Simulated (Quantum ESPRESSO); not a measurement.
# CaO (Lime): vibrational entropy S against temperature, fitted and tested on a withheld row

System: CaO (Lime), 1 Ca and 1 O in the cell, space group Fm-3m. Cell as run: a = 3.326, b = 3.326, c = 3.326 Å, angles 60.0, 60.0, 60.0°, 2 atoms. From the study “CaO (Lime): phonons by linear response”.

Method: DFT LDA, scalar-relativistic, plane waves, PseudoDojo norm-conserving pseudopotentials (Quantum ESPRESSO 7.5). Settings shared by all rows: cutoff 84 Ry, 8×8×8 k-mesh, fixed occupations, 4×4×4 q-mesh, acoustic sum rule “simple”, DOS mesh 17×17×17. These are harmonic frequencies at zero temperature: anharmonic shifts and linewidths and thermal expansion are left out.

Harmonic thermodynamic functions per atom, summed over the density of states scaled to three modes an atom; melting is ignored.

The table, with one value held back:

| temperature (K) | vibrational entropy S (J/mol-atom/K) |
| --- | --- |
| 0 | 0.00 |
| 50 | 0.37 |
| 100 | 3.07 |
| 200 | 11.67 |
| 300 | 19.41 |
| 400 | 25.65 |
| 500 | 30.77 |
| 600 | 35.06 |
| 700 | ? |
| 800 | 41.98 |
| 900 | 44.85 |
| 1000 | 47.43 |

Q: What vibrational entropy S should the row at temperature = 700 K hold? Fit a suitable law to the other rows.

**Law.** At high temperature the harmonic entropy is S = 3R [ln(T/θ₀) + 1] + b/T², with kθ₀ the geometric mean of ħω, so S − 3R ln T is a straight line in 1/T² (3R = 24.943 J/(mol K), T in K). Only rows from 300 K up are used. In symbols, S − 3R ln T = c0 + c1 (10⁴/T²), with vibrational entropy S in J/mol-atom/K.

**Fit.** Least squares on 7 rows: the means are 0.0399084 for 10⁴/T² and -124.266 for S − 3R ln T; the sums about the means are Sxx = 0.00797109 and Sxy = 0.158904. So c1 = Sxy/Sxx = 19.9351 and c0 = -124.266 − c1 × 0.0399084 = -125.061.

```csv
temperature (K),10⁴/T²,S − 3R ln T,computed,fit,computed − fit
300,0.11111,-122.8617,19.41,19.426,-0.016
400,0.0625,-123.7975,25.65,25.632,0.018
500,0.04,-124.2435,30.77,30.750,0.020
600,0.027778,-124.5012,35.06,35.054,0.006
800,0.015625,-124.7569,41.98,41.987,-0.007
900,0.012346,-124.8249,44.85,44.860,-0.010
1000,0.01,-124.8729,47.43,47.441,-0.011
```

The intercept is 3R (1 − ln θ₀), so θ₀ = exp(1 − c0/3R) = 409 K, or 284 cm⁻¹.

**Prediction.** At temperature = 700 K, 10⁴/T² = 0.020408, the fit gives S − 3R ln T = -124.6542, so the law predicts 38.752 J/mol-atom/K. The computed value is 38.76 J/mol-atom/K, 0.008 above the prediction (under 0.1 % of it). The row lies between fitted rows, so this is an interpolation.

Wall times in the study that this comes from, which may hold more runs than are used here (LDA, CaO, 2 atoms, k-mesh 8×8×8, cutoff 84 Ry), on shared hosts:

| program | run | q-mesh | hardware | wall time |
| --- | --- | --- | --- | --- |
| Quantum ESPRESSO's pw.x | SCF | – | 4 MPI ranks of Arm Neoverse V1 | 6.7 s |
| Quantum ESPRESSO's ph.x | phonons by linear response | 4×4×4 | 4 MPI ranks of Arm Neoverse V1 | 33 min |
| Quantum ESPRESSO's matdyn.x | phonon density of states | 4×4×4 | 1 thread of Arm Neoverse V1 | 7 s |

Each time is that of one step. Some steps read the files of earlier runs, which need not all be listed here.

[Host names and launcher messages were left out of these logs when they were recorded.]

[Logs are printed without paths, hosts, clocks, repeated set-up lines and the standing remarks that a program may print on its own settings, such as how far it seeks lower states.]

[Hosts, paths, dates, database ids (printed as entryN), source tags and the programs' standing remarks are cut or masked in the printed files.]
